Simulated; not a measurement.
Consider KNbO3 (Amm2).

```cif
data_structure
_symmetry_space_group_name_H-M 'P 1'
_symmetry_Int_Tables_number 1
_cell_length_a 3.9710
_cell_length_b 4.0365
_cell_length_c 4.0365
_cell_angle_alpha 89.769
_cell_angle_beta 90.000
_cell_angle_gamma 90.000
_cell_volume 64.70
loop_
_atom_site_label
_atom_site_type_symbol
_atom_site_fract_x
_atom_site_fract_y
_atom_site_fract_z
_atom_site_occupancy
K1 K 0.50000 0.51090 0.51090 1
Nb2 Nb 0.00000 0.99975 0.99975 1
O3 O 0.50000 0.03340 0.03340 1
O4 O 0.00000 0.53479 0.02917 1
O5 O 0.00000 0.02917 0.53479 1
```

Geometry: measured cell, ions relaxed with LDA. The runs that relaxed it are not among those shown. PAW set soft_2, made with PBE.

Gaps computed with an electronic-structure code without a self-energy: LDA 1.96 eV and PBE0 4.09 eV. The mean ε∞ by LDA perturbation theory is 5.49.

What gap should G0W0 on LDA give (4×4×4 mesh, 512 empty bands, screening to 230 eV, default PAW files)?

About 3.47 eV: on its mesh the run moves the gap from 1.96 eV by +1.51 eV. Among the scalar-relativistic levels given, PBE0 is nearest (+0.62 eV). One-shot corrections scale roughly with one over ε∞, here 0.18. Bands and cutoff are finite, so the gap is not at the basis limit. The miss can reach some tenths of an eV and take either sign; the mesh is an error of its own. The 4×4×4 mesh is coarse for this cell (its supercell is 16 Å along the shortest edge). The RPA ε∞ on it, from the LDA start, is 4.98, 5.31 and 5.57; such meshes misread the long-range screening, most where the gap is narrow. The many-body steps are scalar-relativistic: spin-orbit coupling is not in them.

Measured cost of this study's runs, whether or not they are used above (KNbO3, 5 atoms), all on 1 × NVIDIA H100 80GB HBM3 (shared by up to 6 runs) with 3 threads of AMD EPYC 7R13 (Zen 3), shared host:

| run | level | k-mesh | cutoff | empty bands | screening cutoff | frequencies | runs | wall time |
| --- | --- | --- | --- | --- | --- | --- | --- | --- |
| SCF and bands | LDA | 6×6×6 | 420 eV | – | – | – | 1 | 7.3 s |
| G0W0 | LDA | 4×4×4 | 420 eV to 930 eV | 84 to 759 | 69 eV to 299 eV | contour deformation; plasmon pole | 7 | 8.8 to 60 s each |
| SCF and bands | HSE06 | 4×4×4 | 420 eV | – | – | – | 1 | 20 s |
| SCF and bands | r2SCAN | 6×6×6 | 500 eV | – | – | – | 1 | 8.2 s |
| SCF and bands | LDA, spin-orbit | 6×6×6 | 420 eV | – | – | – | 1 | 9.7 s |
| G0W0 | HSE06 | 4×4×4 | 420 eV | 512 | 230 eV | contour deformation | 1 | 66 s |
| SCF and optical response | LDA | 6×6×6 | 420 eV | – | – | – | 1 | 65 s |
| dielectric response | LDA | 6×6×6 | 420 eV | – | – | – | 1 | 25 s |
| SCF and bands | PBE0 | 4×4×4 | 420 eV | – | – | – | 1 | 11 s |
| G0W0 | r2SCAN | 4×4×4 | 500 eV | 512 | 230 eV | contour deformation | 1 | 51 s |

[Paths, hosts, dates, memory and timing lines, banners, echoed tables and standing remarks are left out of the program output.]

[Logs are printed without paths, hosts, clocks, repeated set-up lines and the standing remarks that a program may print on its own settings, such as how far it seeks lower states.]

[Runs of the session that timed out or met a known fault of the program may be left out.]

[Cells called generated may have been cut or substituted from an entry of the Crystallography Open Database or the Materials Project.]

[Hosts, paths, dates, database ids (printed as entryN), source tags and the programs' standing remarks are cut or masked in the printed files.]
